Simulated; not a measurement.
## LiGaO2 (Pna2_1): how G0W0 depends on its starting point

Aim: G0W0 for LiGaO2 (Pna2_1) on several starting functionals, at one mesh, band count and screening cutoff.

Main program and level: unnamed code; G0W0 on several functionals, plane waves, PAW.

Most raw output is cut from this account.

In doubt: masses and optical values from hybrid runs of this build are listed as unsure (step 4), which bears on the screening that GW takes from such a start.

**1. Set-up**

It takes space group Pna2_1 (No. 33, orthorhombic). Conventional cell: a = 5.395 Å, b = 6.367 Å, c = 5.005 Å, α = 90.00°, β = 90.00°, γ = 90.00°. Nearest to Li lie 4 O at 1.92 to 2.02 Å. Nearest to Ga lie 4 O at 1.83 to 1.85 Å. Nearest to O lie 2 Ga at 1.84 to 1.85 Å and 2 Li at 1.97 to 2.02 Å. Nearest to O lie 2 Ga at 1.83 to 1.85 Å and 2 Li at 1.92 to 2.02 Å. Farther neighbours and most contacts between anions are not listed.

As a file:

```cif
data_structure
_symmetry_space_group_name_H-M 'P 1'
_symmetry_Int_Tables_number 1
_cell_length_a 5.3950
_cell_length_b 6.3670
_cell_length_c 5.0050
_cell_angle_alpha 90.000
_cell_angle_beta 90.000
_cell_angle_gamma 90.000
_cell_volume 171.92
loop_
_atom_site_label
_atom_site_type_symbol
_atom_site_fract_x
_atom_site_fract_y
_atom_site_fract_z
_atom_site_occupancy
Li1 Li 0.41800 0.12800 0.51000 1
Li2 Li 0.58200 0.87200 0.01000 1
Li3 Li 0.08200 0.62800 0.01000 1
Li4 Li 0.91800 0.37200 0.51000 1
Ga5 Ga 0.08226 0.12627 0.00000 1
Ga6 Ga 0.91774 0.87373 0.50000 1
Ga7 Ga 0.41774 0.62627 0.50000 1
Ga8 Ga 0.58226 0.37373 0.00000 1
O9 O 0.06820 0.11170 0.36950 1
O10 O 0.93180 0.88830 0.86950 1
O11 O 0.43180 0.61170 0.86950 1
O12 O 0.56820 0.38830 0.36950 1
O13 O 0.40690 0.13760 0.89370 1
O14 O 0.59310 0.86240 0.39370 1
O15 O 0.09310 0.63760 0.39370 1
O16 O 0.90690 0.36240 0.89370 1
```

The cell and positions come from the Crystallography Open Database and are kept as given unless a step says otherwise.

**2. G0W0 on LDA**

Now the one-shot GW correction: screening in the RPA, then the self-energy of the levels asked for. This step takes PAW set soft_1 files.

This step: G0W0 on LDA, plane waves, PAW; PAW set soft_1.

File input.yaml:

```yaml
crystal:
  lattice:
    - [5.395, 0.0, 0.0]
    - [0.0, 6.367, 0.0]
    - [0.0, 0.0, 5.005]
  atoms:
    - { symbol: Li, position: [0.418, 0.128, 0.51] }
    - { symbol: Li, position: [0.582, 0.872, 0.01] }
    - { symbol: Li, position: [0.082, 0.628, 0.01] }
    - { symbol: Li, position: [0.918, 0.372, 0.51] }
    - { symbol: Ga, position: [0.08226, 0.12627, 0.0] }
    - { symbol: Ga, position: [0.91774, 0.87373, 0.5] }
    - { symbol: Ga, position: [0.41774, 0.62627, 0.5] }
    - { symbol: Ga, position: [0.58226, 0.37373, 0.0] }
    - { symbol: O, position: [0.0682, 0.1117, 0.3695] }
    - { symbol: O, position: [0.9318, 0.8883, 0.8695] }
    - { symbol: O, position: [0.4318, 0.6117, 0.8695] }
    - { symbol: O, position: [0.5682, 0.3883, 0.3695] }
    - { symbol: O, position: [0.4069, 0.1376, 0.8937] }
    - { symbol: O, position: [0.5931, 0.8624, 0.3937] }
    - { symbol: O, position: [0.0931, 0.6376, 0.3937] }
    - { symbol: O, position: [0.9069, 0.3624, 0.8937] }
kpoints:
  mp_grid: { grid: [4, 2, 4] }
hamiltonian:
  xc: lda
  pseudopotentials: { kind: paw, paw: { folder: soft_1 }, xc_functional: pbe }
scf:
  occupations: { method: fixed }
gw:
  n_empty_bands: 942
  ecut_chi: 180.0
  qp_bands: [v4, c4]
  qp_kpoints: band_edges
  screening: { model: contour_deformation }
```

Run with:

```sh
$ dft run input.yaml --threads 3 --pin off --max-ram 92160MiB --backend cuda --events-out ev --progress --plain --runs-dir out --devices 1 --max-vram 13GiB
```

It took 2.7 min on 1 × NVIDIA H100 80GB HBM3 (shared by 6 runs) with 3 threads of AMD EPYC 7R13 (Zen 3), shared host; peak memory 4.9 GiB.

Numbers from this step:

- bands summed: 998
- RPA ε∞ on this mesh (eigenvalues): 3.190, 3.239, 3.266
- plane waves in the screening matrix: 929
- q-points in the mesh: 32
- G0W0 gap on the mesh: 5.613 eV
- k of the valence top: 0, 0, 0
- k of the conduction bottom: 0, 0, 0
- starting gap on the mesh: 3.364 eV
- Z at the valence top: 0.7657
- Z at the conduction bottom: 0.8269
- least direct G0W0 gap on the computed points: 5.613 eV

The gap on the mesh goes from 3.36 eV to 5.61 eV, a correction of +2.25 eV. Between the two edge states, bare exchange in place of the xc potential would open the gap by 9.97 eV, and correlation takes back 7.72 eV.

**3. G0W0 on r2SCAN**

One-shot GW remembers its start. Another functional's orbitals and levels show by how much.

This step: G0W0 on r2SCAN, plane waves, PAW; PAW set soft_1.

input.yaml, as its differences from that of step 2:

```diff
@@ -25,4 +25,4 @@
 hamiltonian:
-  xc: lda
-  pseudopotentials: { kind: paw, paw: { folder: soft_1 }, xc_functional: pbe }
+  xc: r2scan
+  pseudopotentials: { kind: paw, paw: { folder: soft_1 } }
 scf:
```

Run time: 2.6 min. Hardware: 1 × NVIDIA H100 80GB HBM3 (shared by 6 runs) with 3 threads; peak memory 5.4 GiB; 4.3 min of CPU time.

This step gave:

| Item | Value |
| --- | --- |
| bands summed | 998 |
| RPA ε∞ on this mesh (eigenvalues) | 2.850, 2.892, 2.914 |
| plane waves in the screening matrix | 929 |
| q-points in the mesh | 32 |
| G0W0 gap on the mesh | 5.958 eV |
| k of the valence top | 0, 0, 0 |
| k of the conduction bottom | 0, 0, 0 |
| starting gap on the mesh | 4.051 eV |
| Z at the valence top | 0.7843 |
| Z at the conduction bottom | 0.8437 |
| least direct G0W0 gap on the computed points | 5.958 eV |

Against the run with 4×2×4 mesh, 942 empty bands, screening to 180 eV, PAW set soft_1 files on LDA, the gap moves by +0.35 eV, while the start moved by +0.69 eV.

**4. G0W0 on HSE06**

This step: G0W0 on HSE06, plane waves, PAW; PAW set soft_1.

input.yaml, as its differences from that of step 3:

```diff
@@ -25,3 +25,3 @@
 hamiltonian:
-  xc: r2scan
+  xc: hse06
   pseudopotentials: { kind: paw, paw: { folder: soft_1 } }
```

Run time: 5.4 min. Hardware: 1 × NVIDIA H100 80GB HBM3 (shared by 6 runs) with 3 threads; peak memory 5.4 GiB; 6.6 min of CPU time.

Numbers from this step:

| Item | Value |
| --- | --- |
| bands summed | 998 |
| RPA ε∞ on this mesh (eigenvalues) | 2.600, 2.639, 2.652 |
| plane waves in the screening matrix | 929 |
| G0W0 gap on the mesh | 6.467 eV |
| k of the valence top | 0, 0, 0 |
| k of the conduction bottom | 0, 0, 0 |
| starting gap on the mesh | 5.173 eV |
| least direct G0W0 gap on the computed points | 6.467 eV |

Against the run with 4×2×4 mesh, 942 empty bands, screening to 180 eV, PAW set soft_1 files on r2SCAN, the gap moves by +0.51 eV, while the start moved by +1.12 eV.

**5. The starts together**

All on the 4×2×4 mesh with 942 empty bands and screening to 180 eV. Times are wall times on 1 × NVIDIA H100 80GB HBM3 (shared by 6 runs) with 3 threads of AMD EPYC 7R13 (Zen 3), shared host, good to a factor of about two.

```
 start  starting gap (eV)  shift (eV)  G0W0 gap (eV)  RPA ε∞ (harmonic mean)  Z (valence, conduction)     time
   LDA               3.36       +2.25           5.61                    3.23               0.77, 0.83  2.7 min
r2SCAN               4.05       +1.91           5.96                    2.89               0.78, 0.84  2.6 min
 HSE06               5.17       +1.29           6.47                    2.63               0.81, 0.86  5.4 min
```

How the two edges are built up, in eV (the quasiparticle level is the starting level plus Σx plus Σc less Vxc):

```
   run               edge  start      Σx     Σc     Vxc     Z    QP
   LDA        valence top   4.34  -27.58   4.25  -22.22  0.77  3.23
   LDA  conduction bottom   7.71  -10.37  -3.47  -14.98  0.83  8.84
r2SCAN        valence top   4.30  -27.72   4.08  -22.62  0.78  3.28
r2SCAN  conduction bottom   8.36   -9.79  -3.37  -14.06  0.84  9.24
 HSE06        valence top   3.52  -27.53   3.74  -23.21  0.81  2.94
 HSE06  conduction bottom   8.69   -9.49  -3.31  -13.51  0.86  9.40
```

For a hybrid start, Vxc holds its share of exact exchange.

**6. Results**

| Item | Value |
| --- | --- |
| G0W0@LDA | 5.61 eV (start 3.36 eV) |
| G0W0@r2SCAN | 5.96 eV (start 4.05 eV) |
| G0W0@HSE06 | 6.47 eV (start 5.17 eV) |
| known limits | not at the basis limit; no spin-orbit coupling; coarse k mesh |

**Reading.** The starting gaps span 1.81 eV and the G0W0 gaps 0.85 eV. Between LDA and HSE06, 0.85 eV of the 1.81 eV survives, 47 %. HSE06 screens less than LDA (ε∞ 2.63 against 3.23). Of the 0.85 eV by which its G0W0 gap is higher, the correlation part gives +0.67 eV, and exchange with the one-particle terms, which follow the orbitals, +0.18 eV. The smallest correction, +1.29 eV, is on HSE06, the start nearest to reproducing itself. Bands and cutoff are finite, so the gap is not at the basis limit. The miss can reach some tenths of an eV and take either sign; the mesh is an error of its own. The 4×2×4 mesh is coarse for this cell (its supercell is 13 Å along the shortest edge). The RPA ε∞ on it, from the LDA start, is 3.19, 3.24 and 3.27; such meshes misread the long-range screening, most where the gap is narrow. The many-body steps are scalar-relativistic: spin-orbit coupling is not in them.

[Paths, hosts, dates, memory and timing lines, banners, echoed tables and standing remarks are left out of the program output.]

[Logs are printed without paths, hosts, clocks, repeated set-up lines and the standing remarks that a program may print on its own settings, such as how far it seeks lower states.]

[Runs of the session that timed out or met a known fault of the program may be left out.]

[Cells called generated may have been cut or substituted from an entry of the Crystallography Open Database or the Materials Project.]

[Hosts, paths, dates, database ids (printed as entryN), source tags and the programs' standing remarks are cut or masked in the printed files.]
